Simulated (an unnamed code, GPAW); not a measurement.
**Second-order optical response of LiHClF (model structure)**

Wanted: χ(2) of LiHClF (model structure) below and across the gap. The structure is a model built here, which may or may not match a known phase. It was built so: 1 of the 2 F atoms of the cell replaced by Cl in the R-3m structure of LiHF2. The cell is first relaxed with the unnamed code.

Method: DFT, LDA, plane-wave PAW (GPAW data sets), scalar-relativistic, independent-particle second-harmonic generation, in GPAW 26.7.0.

### 1. The structure

Symmetry: R3m, No. 160, trigonal system. Conventional cell: a = 3.369 Å, b = 3.369 Å, c = 15.043 Å, α = 90.00°, β = 90.00°, γ = 120.00°. Nearest to Cl lie 1 H at 1.30 Å and 3 Li at 2.29 Å. Nearest to F lie 1 H at 1.30 Å and 3 Li at 2.29 Å. Nearest to Li lie 3 F at 2.29 Å and 3 Cl at 2.29 Å. Nearest to H lie 1 F at 1.30 Å and 1 Cl at 1.30 Å. 1 of the 2 F atoms of the cell replaced by Cl in the R-3m structure of LiHF2. Farther neighbours and most contacts between anions are not listed.

### 2. Relaxation

Spectra hang on bond lengths, so the cell is first brought to its minimum.

This step: DFT, LDA, plane-wave PAW, default files, scalar-relativistic, relaxation (unnamed code).

Input file input.yaml:

```yaml
crystal:
  lattice:
    - [1.6846130195, 0.9726117803, 5.01449419]
    - [-1.6846130195, 0.9726117803, 5.01449419]
    - [0.0, -1.9452235606, 5.01449419]
  atoms:
    - { symbol: Cl, position: [0.58669812, 0.58669812, 0.58669812] }
    - { symbol: F, position: [0.41330188, 0.41330188, 0.41330188] }
    - { symbol: Li, position: [0.0, 0.0, 0.0] }
    - { symbol: H, position: [0.5, 0.5, 0.5] }
kpoints:
  mp_grid: { grid: [8, 8, 8] }
scf:
  occupations: { method: fermi_dirac, width: 0.05 }
hamiltonian:
  xc: lda
output:
  forces: true
  stress: true
relax:
  f_tol: 0.02
  max_steps: 50
  cell: {}
```

Started as:

```console
$ dft run input.yaml --threads 1 --pin off --max-ram 4096MiB --backend cpu --events-out ev --progress --plain --runs-dir out
```

Numbers of over 12 decimals in the logs are rounded to 6 here.

The log of the run:

```text
[...]
cell:  # Å, volume = 51.5085 Å³
    - [1.721249, 0.993764, 5.018806]
    - [-1.721249, 0.993764, 5.018806]
    - [1.4533054196271246e-17, -1.987527, 5.018806]
  atoms:
    - { symbol: Cl, position: [0.593528, 0.593528, 0.593528] }
    - { symbol: F, position: [0.412924, 0.412924, 0.412924] }
    - { symbol: Li, position: [0.011059, 0.011059, 0.011059] }
    - { symbol: H, position: [0.482489, 0.482489, 0.482489] }
[key lines of the parts left out:]
SCF converged after 6 iterations
Free energy (F): -2059.163868 eV
Fermi energy:    3.393374 eV
P = ⅓ Tr σ = 0.0032 GPa (0.032 kbar)
```

The job ended after 40 s (1 thread of Arm Neoverse V2, shared host; peak memory 0.34 GiB).

The steps of the relaxation:

```
step  energy less that of the first step (eV)  largest force component (eV/Å)  pressure (GPa)  volume (Å³)
   1                                   0.0000                          3.8862            4.42        49.30
   2                                  -0.3383                          2.2010            2.48        48.86
   3                                  -0.5102                          1.0676            0.61        48.46
   4                                  -0.5626                          0.6928            0.87        48.33
   5                                  -0.5984                          0.6465            1.33        49.22
   6                                  -0.6215                          0.1645           -0.15        49.82
   7                                  -0.6325                          0.0280            0.14        50.55
   8                                  -0.6323                          0.0131           -0.04        51.08
   9                                  -0.6324                          0.0081            0.01        51.01
 10*                                  -0.6380                          0.0099            0.20        51.01
  11                                  -0.6374                          0.0140            0.02        51.36
  12                                  -0.6371                          0.0071           -0.01        51.51
 13*                                  -0.6384                          0.0076            0.00        51.51
```

Relaxation steps marked * repeat the geometry before them on a plane-wave basis chosen anew for their cell, so energy and pressure can jump there.

Forces are held to the 6 operations that the run works with; a distortion that breaks them can't arise in this run.

```
conventional cell, symmetrised  before   after  change
                         a (Å)   3.369   3.442  +2.2 %
                         b (Å)   3.369   3.442  +2.2 %
                         c (Å)  15.043  15.056  +0.1 %
              volume (Å³/atom)   12.32   12.88  +4.5 %
```

The atoms that moved most (Å, as changes of fractional coordinates times the final cell):

```
atom     dx     dy      dz  length
  H4  0.000  0.000  -0.264   0.264
 Li3  0.000  0.000   0.167   0.167
 Cl1  0.000  0.000   0.103   0.103
  F2  0.000  0.000  -0.006   0.006
```

The relaxed structure:

```cif
data_structure
_symmetry_space_group_name_H-M 'P 1'
_symmetry_Int_Tables_number 1
_cell_length_a 5.3980
_cell_length_b 5.3980
_cell_length_c 5.3980
_cell_angle_alpha 37.189
_cell_angle_beta 37.189
_cell_angle_gamma 37.189
_cell_volume 51.51
loop_
_atom_site_label
_atom_site_type_symbol
_atom_site_fract_x
_atom_site_fract_y
_atom_site_fract_z
_atom_site_occupancy
Cl1 Cl 0.59353 0.59353 0.59353 1
F2 F 0.41292 0.41292 0.41292 1
Li3 Li 0.01106 0.01106 0.01106 1
H4 H 0.48249 0.48249 0.48249 1
```

The relaxation ends with a largest force component of 0.0076 eV/Å and a pressure of 0.00 GPa.

### 3. Ground state

The self-consistent density comes first; it also tells whether there is a gap, which decides the occupations and the need for a Drude term.

This step: DFT, LDA, plane-wave PAW (GPAW data sets), scalar-relativistic, ground state (GPAW 26.7.0).

Input file gs.py:

```python
from ase import Atoms
from ase.dft.bandgap import bandgap
from gpaw import GPAW, PW, FermiDirac

atoms = Atoms(['Cl', 'F', 'Li', 'H'],
              cell=[[1.721249235988, 0.993763709724, 5.018805752203],
                    [-1.721249235988, 0.993763709724, 5.018805752203],
                    [0.000000000000, -1.987527419497, 5.018805752193]],
              scaled_positions=[[0.593527531700, 0.593527531700, 0.593527531700],
                                [0.412923707200, 0.412923707200, 0.412923707200],
                                [0.011059304800, 0.011059304800, 0.011059304800],
                                [0.482489456200, 0.482489456200, 0.482489456200]],
              pbc=[True, True, True])
atoms.calc = GPAW(mode=PW(450), xc='LDA', kpts={'size': (8, 8, 8), 'gamma': True},
                  occupations=FermiDirac(0.05), maxiter=150, txt='gs.txt')
print('energy (eV)', atoms.get_potential_energy())
print('Fermi level (eV)', atoms.calc.get_fermi_level())
print('valence electrons', atoms.calc.get_number_of_electrons())
print('gap (eV)', bandgap(atoms.calc, output=None)[0])
print('direct gap (eV)', bandgap(atoms.calc, direct=True, output=None)[0])
atoms.calc.write('gs.gpw')
```

Started as:

```console
$ OMP_NUM_THREADS=1 python gs.py
```

The log of the run:

```text
__  _  _
 | _ |_)|_||  |
 |__||  | ||/\| - 26.7.0

Versions:
  Python: 3.12.14
  ASE:    3.29.0
  Numpy:  2.5.5
  Scipy:  1.18.1
  Libxc:  7.0.0

Input parameters:
  mode=PW(ecut=450.000000),
  kpts=MonkhorstPack(size=(8, 8, 8), gamma=True),
  maxiter=150,
  occupations=Occupations(name='fermi-dirac', width=0.05, fixmagmom=False),
  xc=XC(name='LDA')

Diagonalizing LCAO Hamiltonian
Converting LCAO to pw mode

       Cl
[...]
|         11 |        11.251 |     0.000 |
|         12 |        11.294 |     0.000 |

Gap: 4.601 eV
Transition (v -> c):
  (s=0, k=64, n=7, [0.50, 0.50, 0.50]) -> (s=0, k=0, n=8, [0.00, 0.00, 0.00])
Direct/indirect transitions are different
Direct gap: 4.631 eV
Transition at: (s=0, k=0, n=7, [0.00, 0.00, 0.00])

--- standard output ---
energy (eV) -16.550703
Fermi level (eV) 2.151088
valence electrons 16.0
gap (eV) 4.600601
direct gap (eV) 4.630606
[key lines of the parts left out:]
Converged in 9 steps
Free energy:     -16.550703
dipole moment: (0.000000, 0.000000, -6.954947)  # |e|*Ang
```

This step gave:

```
energy                 : -16.55 eV
Fermi energy           : 2.151 eV
gap on the k-mesh      : 4.601 eV
direct gap on the mesh : 4.631 eV
electrons              : 16
```

There is a gap, 4.60 eV on this mesh (points off the mesh can give less).

### 4. Momentum matrix elements

Second-order sums need momentum matrix elements between all pairs of bands on a mesh that isn't folded by the point group.

This step: DFT, LDA, plane-wave PAW (GPAW data sets), scalar-relativistic, bands at fixed density, momentum matrix elements (GPAW 26.7.0).

Input file nlo.py:

```python
from ase.dft.bandgap import bandgap
from gpaw import GPAW, FermiDirac
from gpaw.nlopt.matrixel import make_nlodata

calc = GPAW('gs.gpw').fixed_density(kpts={'size': (8, 8, 8), 'gamma': False}, nbands=30, convergence={'bands': 24},
                                    occupations=FermiDirac(0.001), symmetry={'point_group': False, 'time_reversal': True}, txt='nlo.txt')
print('gap (eV)', bandgap(calc, output=None)[0])
print('direct gap (eV)', bandgap(calc, direct=True, output=None)[0])
print('top band over the Fermi level (eV)', min(calc.get_eigenvalues(kpt=k)[23] for k in range(len(calc.get_ibz_k_points()))) - calc.get_fermi_level())
calc.write('nlo.gpw', mode='all')
make_nlodata('nlo.gpw', ni=0, nf=24).write('mml.npz')
```

Started as:

```console
$ OMP_NUM_THREADS=1 python nlo.py
```

The log of the run:

```text
Diagonalizing LCAO Hamiltonian
Converting LCAO to pw mode
convergence criteria:
- Maximum integral of absolute [eigenst]ate change: 4e-08 eV^2 / valence electron
maximum number of iterations: 150

SCF iterations
|iter     |      energy | eigst |  dens |
|iter:   1||             | +2.81 |       |
|iter:   2||             | +1.32 |       |
|iter:   3||             | -0.69 |       |
[...]
|iter:   7||             | -6.41 |       |
|iter:   8||             | -7.34 |       |
|iter:   9||             | -7.98c|       |
SCF steps: 9
  __  _  _
 | _ |_)|_||  |
[...]
Versions:
  Python: 3.12.14
  ASE:    3.29.0
  Numpy:  2.5.5
  Scipy:  1.18.1
  Libxc:  7.0.0

Input parameters:
  mode=PW(ecut=450.000000),
  convergence={'bands': 24},
  gpts=array([27, 27, 27]),
  kpts=MonkhorstPack(size=(8, 8, 8), gamma=False),
  maxiter=150,
  nbands=30,
  occupations=Occupations(name='fermi-dirac', width=0.001, fixmagmom=False),
  parallel={},
  symmetry=Symmetry(point_group=False),
  xc=XC(name='LDA')

--- standard output ---
gap (eV) 4.657262
direct gap (eV) 4.685058
top band over the Fermi level (eV) 19.896282
Calculating momentum matrix elements for spin channel 0.
```

Numbers from this step:

* direct gap on the mesh: 4.685 eV

### 5. Second-harmonic generation

χ(2) couples two photons to one and vanishes in a crystal with a centre of inversion.

This step: DFT, LDA, plane-wave PAW (GPAW data sets), scalar-relativistic, independent-particle second-harmonic generation (GPAW 26.7.0).

Input file shg.py:

```python
import numpy as np
from gpaw.mpi import world
from gpaw.nlopt.basic import NLOData
from gpaw.nlopt.shg import get_shg

nlodata = NLOData.load('mml.npz', comm=world)
w = np.linspace(0.05, 6, 121)
for pol in ['xxy', 'xxz', 'zxx', 'zzz']:
    x = get_shg(nlodata, freqs=w, eta=0.1, pol=pol, eshift=0, gauge='lg', out_name=f'shg_{pol}.npy')
    np.savetxt(f'shg_{pol}.txt', np.c_[w, x[1].real * 1e12, x[1].imag * 1e12], fmt='%.5g', header='eV, Re and Im chi(2) in pm/V')
```

Started as:

```console
$ OMP_NUM_THREADS=1 python shg.py
```

The log of the run:

```text

--- standard output ---
Calculating SHG spectrum (in 1 cores).
Calculation in the lg gauge for element xxy.

Calculating SHG spectrum (in 1 cores).
Calculation in the lg gauge for element xxz.

Calculating SHG spectrum (in 1 cores).
Calculation in the lg gauge for element zxx.

Calculating SHG spectrum (in 1 cores).
Calculation in the lg gauge for element zzz.
```

This step gave:

- largest chi(2) component at low energy: 1.711 pm/V
- largest chi(2) at a resonance: 69.78 pm/V

Sum at mesh points, not converged in k. |χ(2)(−2ω;ω,ω)| against pump photon energy:

```csv
pump photon energy (eV),xxy (pm/V),xxz (pm/V),zxx (pm/V),zzz (pm/V)
0.25,0.0681,0.264,1.72,1.31
0.50,0.0773,0.282,1.75,1.31
0.75,0.0943,0.314,1.79,1.33
1.00,0.122,0.363,1.87,1.35
1.25,0.168,0.439,1.97,1.37
1.50,0.246,0.554,2.10,1.39
1.75,0.389,0.740,2.29,1.39
2.00,0.703,1.08,2.55,1.35
2.25,1.66,1.84,2.91,1.20
2.50,3.18,2.86,3.41,0.825
2.75,3.10,4.13,5.22,2.51
3.00,3.67,4.45,8.16,3.54
3.25,3.59,4.98,10.6,8.14
3.50,3.48,5.91,7.25,18.5
3.75,2.59,5.21,12.4,25.4
4.00,3.91,5.82,8.33,31.4
4.25,3.73,9.02,9.65,51.2
4.50,7.56,10.4,17.2,55.8
4.75,8.80,18.0,17.8,68.9
5.00,11.0,22.2,14.3,46.5
5.25,17.8,29.4,19.7,22.2
5.50,20.9,22.0,16.3,15.2
5.75,11.7,21.7,33.2,29.3
6.00,4.87,15.2,44.0,42.8
```

### 6. Broadening in the shift current, 0.2 eV

The broadening is typed; it stands in for lifetimes and for the finite mesh, and it sets peak heights.

This step: DFT, LDA, plane-wave PAW (GPAW data sets), scalar-relativistic, independent-particle shift current (GPAW 26.7.0).

Input file shift.py:

```python
import numpy as np
from gpaw.mpi import world
from gpaw.nlopt.basic import NLOData
from gpaw.nlopt.shift import get_shift

nlodata = NLOData.load('mml.npz', comm=world)
w = np.linspace(0.0, 8, 121)
for pol in ['xxy', 'xxz']:
    x = get_shift(nlodata, freqs=w, eta=0.2, pol=pol, eshift=0, Etol=0.01, out_name=f'shift_{pol}.npy')
    np.savetxt(f'shift_{pol}.txt', np.c_[w, x[1].real * 1e6], fmt='%.5g', header='eV, sigma in uA/V^2')
```

Started as:

```console
$ OMP_NUM_THREADS=1 python shift.py
```

The log of the run:

```text

--- standard output ---
Calculating shift current (in 1 cores).
Calculation for element xxy.

Calculating shift current (in 1 cores).
Calculation for element xxz.
```

Read-outs, printed or worked out from the files:

```
largest shift conductivity in size : 1.305 uA/V²
```

Sum at mesh points, not converged in k. Shift-current conductivity against photon energy; values in uA/V²:

| photon energy (eV) | xxy | xxz |
| --- | --- | --- |
| 0.0 | 0 | 0 |
| 0.5 | 5.7e-4 | 0.00195 |
| 1.0 | 0.00119 | 0.00397 |
| 1.5 | 0.00192 | 0.00614 |
| 2.0 | 0.00285 | 0.00856 |
| 2.5 | 0.00420 | 0.0114 |
| 3.0 | 0.00642 | 0.0147 |
| 3.5 | 0.0108 | 0.0190 |
| 4.0 | 0.0227 | 0.0249 |
| 4.5 | 0.0873 | 0.0344 |
| 5.0 | 0.333 | 0.0487 |
| 5.5 | 0.347 | 0.123 |
| 6.0 | 0.212 | 0.222 |
| 6.5 | -0.233 | 0.268 |
| 7.0 | -0.460 | 0.784 |
| 7.5 | -0.529 | 0.855 |
| 8.0 | -0.773 | 1.30 |

### 7. Outcome

```json
{"largest chi(2) component at low energy (second-harmonic generation, zxx)": "1.71 pm/V", "largest shift conductivity in size (broadening in the shift current, 0.2 eV)": "1.30 uA/V²"}
```

What this shows: The largest component at low energy is 1.71 pm/V; the highest resonance of the components run reaches 70 pm/V on the program's fine grid, a height that hangs on mesh and broadening. Heights and fine structure depend on the k-mesh and the broadening typed. These are independent-particle sums without local fields or excitons, and a gap that is too small makes χ(2) too large. Far below the gap xxz and zxx should agree (Kleinman symmetry); they don't here, so these values are doubtful. Second-order sums converge slowly in k, and this mesh is coarse, so single components can be off by a large factor. Besides steps told in other documents, this task had 1 step that the program refused or didn't finish and 1 run with a known fault of program or setting; those not told in a step above aren't shown.

[Machine, clock and banner lines and Python warnings are left out of the logs.]

[Logs are printed without paths, hosts, clocks, repeated set-up lines and the standing remarks that a program may print on its own settings, such as how far it seeks lower states.]

[Hosts, paths, dates, database ids (printed as entryN), source tags and the programs' standing remarks are cut or masked in the printed files.]
